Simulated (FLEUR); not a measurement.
# Fixed-spin-moment curve of TiFe with FLEUR

Aim: the energy of TiFe as a function of its total spin moment.

Calculated with FLEUR MaX-R8.1; PBE; all-electron FLAPW, Dirac cores, scalar-relativistic bands.

## Step 1: Set-up

The structure is cubic, space group Pm-3m (No. 221). Conventional cell: a = 2.976 Å, b = 2.976 Å, c = 2.976 Å, α = 90.00°, β = 90.00°, γ = 90.00°. Nearest to Ti lie 8 Fe at 2.58 Å. Nearest to Fe lie 8 Ti at 2.58 Å. Farther neighbours are not listed.

Structure file:

```cif
data_structure
_symmetry_space_group_name_H-M 'Pm-3m'
_symmetry_Int_Tables_number 221
_cell_length_a 2.9760
_cell_length_b 2.9760
_cell_length_c 2.9760
_cell_angle_alpha 90.000
_cell_angle_beta 90.000
_cell_angle_gamma 90.000
_cell_volume 26.36
loop_
_atom_site_label
_atom_site_type_symbol
_atom_site_symmetry_multiplicity
_atom_site_Wyckoff_symbol
_atom_site_fract_x
_atom_site_fract_y
_atom_site_fract_z
_atom_site_occupancy
Ti1 Ti 1 b 0.50000 0.50000 0.50000 1
Fe1 Fe 1 a 0.00000 0.00000 0.00000 1
```

## Step 2: Unconstrained state

The free run tells which range of moments is worth scanning.

inpgen writes inp.xml from crystal.txt; cutoffs, mixing, functional, smearing and local orbitals are then set in the file. The k list default-1 (kpts.xml, not shown) is a Γ-centred 12×12×12 mesh; where the ranks do not divide the number of points, some are split in two of half the weight.

Contents of inp.xml:

```
<?xml version="1.0" encoding="UTF-8" standalone="no"?>
<fleurInput fleurInputVersion="0.39">
   <comment>
      TiFe
   </comment>
   <calculationSetup>
      <cutoffs Kmax="3.6" Gmax="10.8" GmaxXC="10.8" numbands="0"/>
      <scfLoop itmax="120" minDistance="0.00002" maxIterBroyd="15" imix="Anderson" alpha="0.05" precondParam="0.0" spinf="2.0" sdNocoIR="T"/>
      <coreElectrons ctail="T" frcor="F" kcrel="0" coretail_lmax="0"/>
      <xcFunctional name="pbe" relativisticCorrections="F"/>
      <magnetism jspins="2"/>
      <soc l_soc="F" theta="0.0" phi="0.0" spav="F"/>
      <expertModes spex="0" secvar="F"/>
      <geometryOptimization l_f="F" forcealpha="1.0" forcemix="BFGS" epsdisp="0.00001" epsforce="0.00001"/>
      <ldaU l_linMix="F" mixParam="0.05" spinf="1.0"/>
   </calculationSetup>
   <cell>
      <bzIntegration valenceElectrons="28.0" mode="hist" fermiSmearingEnergy="0.00183747">
         <kPointListSelection listName="default-1"/>
         <xi:include xmlns:xi="http://www.w3.org/2001/XInclude" href="kpts.xml"> </xi:include>
      </bzIntegration>
      <xi:include xmlns:xi="http://www.w3.org/2001/XInclude" href="sym.xml"> </xi:include>
      <bulkLattice scale="1.0">
         <bravaisMatrix>
            <row-1>    5.6238249468095995     0.0000000000000000     0.0000000000000000</row-1>
            <row-2>    0.0000000000000000     5.6238249468095995     0.0000000000000000</row-2>
            <row-3>    0.0000000000000000     0.0000000000000000     5.6238249468095995</row-3>
         </bravaisMatrix>
      </bulkLattice>
   </cell>
   <atomSpecies>
      <species name="Titanium (Ti)" element="Ti" atomicNumber="22">
         <mtSphere radius="2.37" gridPoints="783" logIncrement="0.015"/>
         <atomicCutoffs lmax="8" lnonsphr="6"/>
         <electronConfig flipSpins="F">
            <coreConfig>(1s1/2) (2s1/2) (2p1/2) (2p3/2)</coreConfig>
            <valenceConfig>(3s1/2) (3p1/2) (3p3/2) (4s1/2) (3d3/2) (3d5/2)</valenceConfig>
            <stateOccupation state="(3d3/2)" spinUp="0.400000" spinDown="0.400000"/>
            <stateOccupation state="(3d5/2)" spinUp="0.600000" spinDown="0.600000"/>
         </electronConfig>
         <energyParameters s="4" p="4" d="3" f="4"/>
         <lo type="SCLO" l="0" n="3" eDeriv="0"/>
         <lo type="SCLO" l="1" n="3" eDeriv="0"/>
      </species>
      <species name="Iron (Fe) 2.800" element="Fe" atomicNumber="26">
         <mtSphere radius="2.37" gridPoints="783" logIncrement="0.016"/>
         <atomicCutoffs lmax="8" lnonsphr="6"/>
         <electronConfig flipSpins="F">
            <coreConfig>(1s1/2) (2s1/2) (2p1/2) (2p3/2)</coreConfig>
            <valenceConfig>(3s1/2) (3p1/2) (3p3/2) (4s1/2) (3d3/2) (3d5/2)</valenceConfig>
            <stateOccupation state="(3d3/2)" spinUp="1.4" spinDown="1.0"/>
            <stateOccupation state="(3d5/2)" spinUp="3.0" spinDown="0.6"/>
         </electronConfig>
         <energyParameters s="4" p="4" d="3" f="4"/>
         <lo type="SCLO" l="0" n="3" eDeriv="0"/>
         <lo type="SCLO" l="1" n="3" eDeriv="0"/>
      </species>
   </atomSpecies>
   <atomGroups>
      <atomGroup species="Titanium (Ti)">
         <relPos label="                   1">1.000/2.000 1.000/2.000 1.000/2.000</relPos>
         <force calculate="T" relaxXYZ="TTT"/>
      </atomGroup>
      <atomGroup species="Iron (Fe) 2.800">
         <relPos label="                   2">.0000000000 .0000000000 .0000000000</relPos>
         <force calculate="T" relaxXYZ="TTT"/>
      </atomGroup>
   </atomGroups>
   <output dos="F" band="F" slice="F">
      <bandDOS minEnergy="-.5*Htr" maxEnergy="0.5*Htr" sigma="0.015" storeEVData="T"/>
      <plotting iplot="0" polar="F">
         <plot TwoD="T" vec1="  1.0  0.0  0.0" vec2="  0.0  1.0  0.0" vec3="  0.0  0.0  1.0" zero="  0.0  0.0  0.0" file="plot"/>
      </plotting>
      <moessbauerParams electricFieldGradient="F" isomerShift="F" coreHyperfine="F" valenceHyperfine="F"/>
   </output>
</fleurInput>
```

Contents of crystal.txt:

```
TiFe
&input film=F cartesian=F /
2.97600000000  0.00000000000  0.00000000000
0.00000000000  2.97600000000  0.00000000000
0.00000000000  0.00000000000  2.97600000000
1.8897261246
1.0 1.0 1.0

2
22 0.50000000000  0.50000000000  0.50000000000
26 0.00000000000  0.00000000000  0.00000000000 : 2.800

&kpt div1=12 div2=12 div3=12 gamma=T /
```

Run with:

```sh
$ OMP_NUM_THREADS=1 inpgen -f crystal.txt > inpgen.log  # inp.xml is then edited as shown
$ OMP_NUM_THREADS=1 mpirun -n 4 fleur_MPI > fleur.log
```

What it wrote:

```text
Welcome to FLEUR        (www.flapw.de)
      MaX-Release 8.1          (www.max-centre.eu)

 ========== k-point set info ==========
 Selected k-point list: default-1
 k-point list type: mesh
 12 x 12 x 12
 Number of k points: 84

 ------------Calculation Setup---------------------------
 Number of MPI-tasks      :            4
 Number of PE/node        :            4
 Number of OMP-threads    :            1
 k-points in parallel     :            4
 pe's per k-point         :            1
 No of k-point loops      :           21
 Eigenvalue solver        :       lapack
 Number of basis functions:          162
 Approximate size of matrices (H+S) per k-point:         0.000 GB
 --------------------------------------------------------
 Iteration:     1   Distance:      26.61373437 me/bohr^3
 Iteration:     2   Distance:      23.59638433 me/bohr^3
 Iteration:     3   Distance:      21.04874193 me/bohr^3
 Iteration:     4   Distance:      13.89377257 me/bohr^3
 Iteration:     5   Distance:      11.77191481 me/bohr^3
 Iteration:     6   Distance:      10.59829174 me/bohr^3
 Iteration:     7   Distance:       6.00961217 me/bohr^3
 Iteration:     8   Distance:       6.01688901 me/bohr^3
 Iteration:     9   Distance:       5.84065215 me/bohr^3
 Iteration:    10   Distance:       6.17082726 me/bohr^3
[... 21 iterations left out ...]
 Iteration:    32   Distance:       0.01197896 me/bohr^3
 Iteration:    33   Distance:       0.00954242 me/bohr^3
 Iteration:    34   Distance:       0.02008830 me/bohr^3
 Iteration:    35   Distance:       0.00876872 me/bohr^3
 Iteration:    36   Distance:       0.00204529 me/bohr^3
 Iteration:    37   Distance:       0.00223774 me/bohr^3
 Iteration:    38   Distance:       0.00039130 me/bohr^3
 Iteration:    39   Distance:       0.00011823 me/bohr^3
 Iteration:    40   Distance:       0.00028732 me/bohr^3
 Iteration:    41   Distance:       0.00001006 me/bohr^3

 ********************************************************************
 Run finished successfully
 Stop message:
   all done
 ********************************************************************

--- out.xml (last complete iteration) ---
<iteration numberForCurrentRun="   41" overallNumber="   41">
         <energyParameters units="Htr">
            <atomicEP atomType="1" spin="1" branch="4s" branchLowest="-1.68" branchHighest="2.34" value="0.2309079829"/>
            <atomicEP atomType="1" spin="1" branch="4p" branchLowest="-0.78" branchHighest="2.84" value="0.3401622331"/>
            <atomicEP atomType="1" spin="1" branch="3d" branchLowest="-9.99" branchHighest="0.64" value="0.3649663492"/>
            <atomicEP atomType="1" spin="1" branch="4f" branchLowest="-9.99" branchHighest="3.19" value="0.6226326048"/>
            <loAtomicEP atomType="1" spin="1" branch="3s" branchLowest="-19.15" branchHighest="-1.68" value="-1.7154414373"/>
            <loAtomicEP atomType="1" spin="1" branch="3p" branchLowest="-15.74" branchHighest="-0.78" value="-0.8437917815"/>
            <atomicEP atomType="2" spin="1" branch="4s" branchLowest="-2.81" branchHighest="1.75" value="0.2215686509"/>
            <atomicEP atomType="2" spin="1" branch="4p" branchLowest="-1.56" branchHighest="2.30" value="0.3517302264"/>
            <atomicEP atomType="2" spin="1" branch="3d" branchLowest="-9.99" branchHighest="0.45" value="0.3237324833"/>
            <atomicEP atomType="2" spin="1" branch="4f" branchLowest="-9.99" branchHighest="3.39" value="0.6630450974"/>
            <loAtomicEP atomType="2" spin="1" branch="3s" branchLowest="-29.49" branchHighest="-2.81" value="-2.8180368064"/>
            <loAtomicEP atomType="2" spin="1" branch="3p" branchLowest="-25.03" branchHighest="-1.56" value="-1.5718156900"/>
            <atomicEP atomType="1" spin="2" branch="4s" branchLowest="-1.68" branchHighest="2.34" value="0.2309080192"/>
            <atomicEP atomType="1" spin="2" branch="4p" branchLowest="-0.78" branchHighest="2.84" value="0.3401622700"/>
            <atomicEP atomType="1" spin="2" branch="3d" branchLowest="-9.99" branchHighest="0.64" value="0.3649663785"/>
            <atomicEP atomType="1" spin="2" branch="4f" branchLowest="-9.99" branchHighest="3.19" value="0.6226326422"/>
            <loAtomicEP atomType="1" spin="2" branch="3s" branchLowest="-19.15" branchHighest="-1.68" value="-1.7154414172"/>
            <loAtomicEP atomType="1" spin="2" branch="3p" branchLowest="-15.74" branchHighest="-0.78" value="-0.8437917608"/>
            <atomicEP atomType="2" spin="2" branch="4s" branchLowest="-2.81" branchHighest="1.75" value="0.2215686509"/>
            <atomicEP atomType="2" spin="2" branch="4p" branchLowest="-1.56" branchHighest="2.30" value="0.3517302281"/>
            <atomicEP atomType="2" spin="2" branch="3d" branchLowest="-9.99" branchHighest="0.45" value="0.3237324700"/>
            <atomicEP atomType="2" spin="2" branch="4f" branchLowest="-9.99" branchHighest="3.39" value="0.6630451003"/>
            <loAtomicEP atomType="2" spin="2" branch="3s" branchLowest="-29.49" branchHighest="-2.81" value="-2.8180368250"/>
            <loAtomicEP atomType="2" spin="2" branch="3p" branchLowest="-25.03" branchHighest="-1.56" value="-1.5718157082"/>
         </energyParameters>
         <bandgap value="0.0000000000" units="eV"/>
         <sumValenceSingleParticleEnergies value="-20.0479463474" units="Htr"/>
         <FermiEnergy value="0.3732627337" units="Htr"/>
         <valenceDensity>
            <mtCharges spin="1">
               <mtCharge atomType="1" total="5.2042712" s="1.1347088" p="3.1095101" d="0.9418748" f="0.0147776"/>
               <mtCharge atomType="2" total="7.6024315" s="1.2322312" p="3.2055761" d="3.1533211" f="0.0087829"/>
            </mtCharges>
            <mtCharges spin="2">
               <mtCharge atomType="1" total="5.2042708" s="1.1347088" p="3.1095101" d="0.9418745" f="0.0147776"/>
               <mtCharge atomType="2" total="7.6024320" s="1.2322312" p="3.2055761" d="3.1533215" f="0.0087829"/>
            </mtCharges>
            <spinDependentCharge spin="1" total="14.0000000" interstitial="1.1932973" mtSpheres="12.8067027"/>
            <spinDependentCharge spin="2" total="14.0000000" interstitial="1.1932971" mtSpheres="12.8067028"/>
            <totalCharge value="28.0000000000"/>
         </valenceDensity>
         <coreStates atomType="     1" atomicNumber=" 22" spin="1" kinEnergy="    396.5897517818" eigValSum="   -244.6792776190" lostElectrons=" 0.000000">
            <state n="1" l="0" j="0.5" energy="-178.3063817598" weight="1.0000000000"/>
            <state n="2" l="0" j="0.5" energy="-19.1483410988" weight="1.0000000000"/>
            <state n="2" l="1" j="0.5" energy="-15.8828914289" weight="1.0000000000"/>
            <state n="2" l="1" j="1.5" energy="-15.6708316657" weight="2.0000000000"/>
         </coreStates>
         <coreStates atomType="     1" atomicNumber=" 22" spin="2" kinEnergy="    396.5897518519" eigValSum="   -244.6792776014" lostElectrons=" 0.000000">
            <state n="1" l="0" j="0.5" energy="-178.3063817602" weight="1.0000000000"/>
            <state n="2" l="0" j="0.5" energy="-19.1483410933" weight="1.0000000000"/>
            <state n="2" l="1" j="0.5" energy="-15.8828914249" weight="1.0000000000"/>
            <state n="2" l="1" j="1.5" energy="-15.6708316615" weight="2.0000000000"/>
         </coreStates>
         <coreStates atomType="     2" atomicNumber=" 26" spin="1" kinEnergy="    574.8715713756" eigValSum="   -361.1192821561" lostElectrons=" 0.000000">
            <state n="1" l="0" j="0.5" energy="-256.5249945511" weight="1.0000000000"/>
            <state n="2" l="0" j="0.5" energy="-29.4896689235" weight="1.0000000000"/>
            <state n="2" l="1" j="0.5" energy="-25.3406752799" weight="1.0000000000"/>
            <state n="2" l="1" j="1.5" energy="-24.8819717008" weight="2.0000000000"/>
         </coreStates>
         <coreStates atomType="     2" atomicNumber=" 26" spin="2" kinEnergy="    574.8715712975" eigValSum="   -361.1192821834" lostElectrons=" 0.000000">
            <state n="1" l="0" j="0.5" energy="-256.5249945514" weight="1.0000000000"/>
            <state n="2" l="0" j="0.5" energy="-29.4896689316" weight="1.0000000000"/>
            <state n="2" l="1" j="0.5" energy="-25.3406752860" weight="1.0000000000"/>
            <state n="2" l="1" j="1.5" energy="-24.8819717072" weight="2.0000000000"/>
         </coreStates>
         <allElectronCharges>
            <spinDependentCharge spin="1" total="24.0000000" interstitial="1.1932973" mtSpheres="22.8067027"/>
            <spinDependentCharge spin="2" total="24.0000000" interstitial="1.1932971" mtSpheres="22.8067028"/>
            <totalCharge value="47.9999999994"/>
         </allElectronCharges>
         <magneticMomentsInMTSpheres units="muBohr">
            <globalMagMoment atomType="1" vec="0.00000   0.00000   0.00000"/>
            <localMagMoment atomType="1" vec="0.00000   0.00000   0.00000"/>
            <globalMagMoment atomType="2" vec="0.00000   0.00000   0.00000"/>
            <localMagMoment atomType="2" vec="0.00000   0.00000   0.00000"/>
         </magneticMomentsInMTSpheres>
         <moessbauerParams unitsHFF="kG" unitsIS="e/bohr^3" unitsEFG="Htr/bohr^2">
         </moessbauerParams>
         <totalEnergy value="    -2126.6520166381" units="Htr">
            <sumOfEigenvalues value="    -1231.6450659073">
               <coreElectrons value="-1211.5971195599"/>
               <valenceElectrons value="-20.0479463474"/>
            </sumOfEigenvalues>
            <densityCoulombPotentialIntegral value="-3256.6527058268"/>
            <densityEffectivePotentialIntegral value="-3383.9182434139"/>
            <chargeDenXCDenIntegral value="-98.1225230114"/>
            <FockExchangeEnergyValence value="0.0000000000"/>
            <FockExchangeEnergyCore value="0.0000000000"/>
            <atomTypeDependentContributions atomType="1">
               <electronNucleiInteractionDifferentMTs value="1011.0988004023"/>
               <MadelungTerm value="-10.6374153202"/>
            </atomTypeDependentContributions>
            <atomTypeDependentContributions atomType="2">
               <electronNucleiInteractionDifferentMTs value="1521.8276766829"/>
               <MadelungTerm value="-8.9124258145"/>
            </atomTypeDependentContributions>
            <tkbTimesEntropy value="0.0001330188"/>
            <freeEnergy value="-2126.6521496569"/>
            <extrapolationTo0K value="-2126.6520831475"/>
         </totalEnergy>
         <densityConvergence units="me/bohr^3">
            <chargeDensity spin="1" distance="0.0000054717"/>
            <chargeDensity spin="2" distance="0.0000055901"/>
            <overallChargeDensity distance="0.0000100618"/>
            <spinDensity distance="0.0000045975"/>
         </densityConvergence>
      </iteration>
```

It took 22 s on 4 MPI ranks of Intel Xeon 6975P-C (Granite Rapids), shared host; peak memory 0.24 GiB.

Read from the output:

```yaml
free_energy: -57869.1531 eV
program_s_band_gap_on_this_mesh_in_a_metal_only_a_level_spacing: 0 eV
final_state: non-magnetic
```

After 41 cycles the seed has died away: no moment is left.

## Step 3: No spin polarisation

inp.xml: that of step 2 with these lines changed.

```diff
@@ -10,3 +10,3 @@
       <xcFunctional name="pbe" relativisticCorrections="F"/>
-      <magnetism jspins="2"/>
+      <magnetism jspins="1"/>
       <soc l_soc="F" theta="0.0" phi="0.0" spav="F"/>
@@ -44,3 +44,3 @@
       </species>
-      <species name="Iron (Fe) 2.800" element="Fe" atomicNumber="26">
+      <species name="Iron (Fe)" element="Fe" atomicNumber="26">
          <mtSphere radius="2.37" gridPoints="783" logIncrement="0.016"/>
@@ -50,4 +50,4 @@
             <valenceConfig>(3s1/2) (3p1/2) (3p3/2) (4s1/2) (3d3/2) (3d5/2)</valenceConfig>
-            <stateOccupation state="(3d3/2)" spinUp="1.4" spinDown="1.0"/>
-            <stateOccupation state="(3d5/2)" spinUp="3.0" spinDown="0.6"/>
+            <stateOccupation state="(3d3/2)" spinUp="1.200000" spinDown="1.200000"/>
+            <stateOccupation state="(3d5/2)" spinUp="1.800000" spinDown="1.800000"/>
          </electronConfig>
@@ -63,3 +63,3 @@
       </atomGroup>
-      <atomGroup species="Iron (Fe) 2.800">
+      <atomGroup species="Iron (Fe)">
          <relPos label="                   2">.0000000000 .0000000000 .0000000000</relPos>
```

crystal.txt: that of step 2 with these lines changed.

```diff
@@ -10,3 +10,3 @@
 22 0.50000000000  0.50000000000  0.50000000000
-26 0.00000000000  0.00000000000  0.00000000000 : 2.800
+26 0.00000000000  0.00000000000  0.00000000000
```

What it wrote:

```text
[banner, memory and clock lines left out]
Welcome to FLEUR        (www.flapw.de)
      MaX-Release 8.1          (www.max-centre.eu)

 ========== k-point set info ==========
 Selected k-point list: default-1
 k-point list type: mesh
 12 x 12 x 12
 Number of k points: 84

 [... set-up left out ...]
 Iteration:     1   Distance:      26.32844585 me/bohr^3
 Iteration:     2   Distance:      19.44105473 me/bohr^3
 Iteration:     3   Distance:      18.68184007 me/bohr^3
 Iteration:     4   Distance:      11.22153896 me/bohr^3
 Iteration:     5   Distance:      41.08854721 me/bohr^3
 Iteration:     6   Distance:       5.09488763 me/bohr^3
 Iteration:     7   Distance:       1.63575346 me/bohr^3
 Iteration:     8   Distance:       1.27779275 me/bohr^3
[... lines left out ...]
 Iteration:    13   Distance:       0.00704595 me/bohr^3
 Iteration:    14   Distance:       0.00369079 me/bohr^3
 Iteration:    15   Distance:       0.00011450 me/bohr^3
 Iteration:    16   Distance:       0.00004525 me/bohr^3
 Iteration:    17   Distance:       0.00004260 me/bohr^3
 Iteration:    18   Distance:       0.00001143 me/bohr^3

 ********************************************************************
 Run finished successfully
 Stop message:
   all done
 ********************************************************************

--- out.xml (last complete iteration) ---
<iteration numberForCurrentRun="   18" overallNumber="   18">
         [... left out ...]
         <bandgap value="0.1283377249" units="eV"/>
         <sumValenceSingleParticleEnergies value="-20.0479364766" units="Htr"/>
         <FermiEnergy value="0.3732543839" units="Htr"/>
         [... left out ...]
         <totalEnergy value="    -2126.6520156005" units="Htr">
            <sumOfEigenvalues value="    -1231.6450487696">
               <coreElectrons value="-1211.5971122930"/>
               <valenceElectrons value="-20.0479364766"/>
            </sumOfEigenvalues>
         [... left out ...]
            <freeEnergy value="-2126.6521497071"/>
            <extrapolationTo0K value="-2126.6520826538"/>
         </totalEnergy>
         <densityConvergence units="me/bohr^3">
            <chargeDensity spin="1" distance="0.0000114344"/>
         </densityConvergence>
      </iteration>
```

Elapsed: 7.5 s, on 4 MPI ranks; peak memory 0.21 GiB; 29 s of CPU time.

Read from the output:

| Quantity | Value |
| --- | --- |
| free energy | -57869.1531 eV |
| program's band gap on this mesh (in a metal only a level spacing) | 0.1283 eV |
| final state | non-magnetic (no spin polarisation) |

Its energy lies -0.0 meV a cell from the free run's.

(Part 1 of 2 ends here.)

[Logs and program files are shortened in this print: banners, set-up blocks, solver, clock and traceback lines can be left out without a mark of their own.]

[Logs are printed without paths, hosts, clocks, repeated set-up lines and the standing remarks that a program may print on its own settings, such as how far it seeks lower states.]

[Hosts, paths, dates, database ids (printed as entryN), source tags and the programs' standing remarks are cut or masked in the printed files.]

[Where a cell is said to come from a database of computed structures, the database is the Materials Project.]
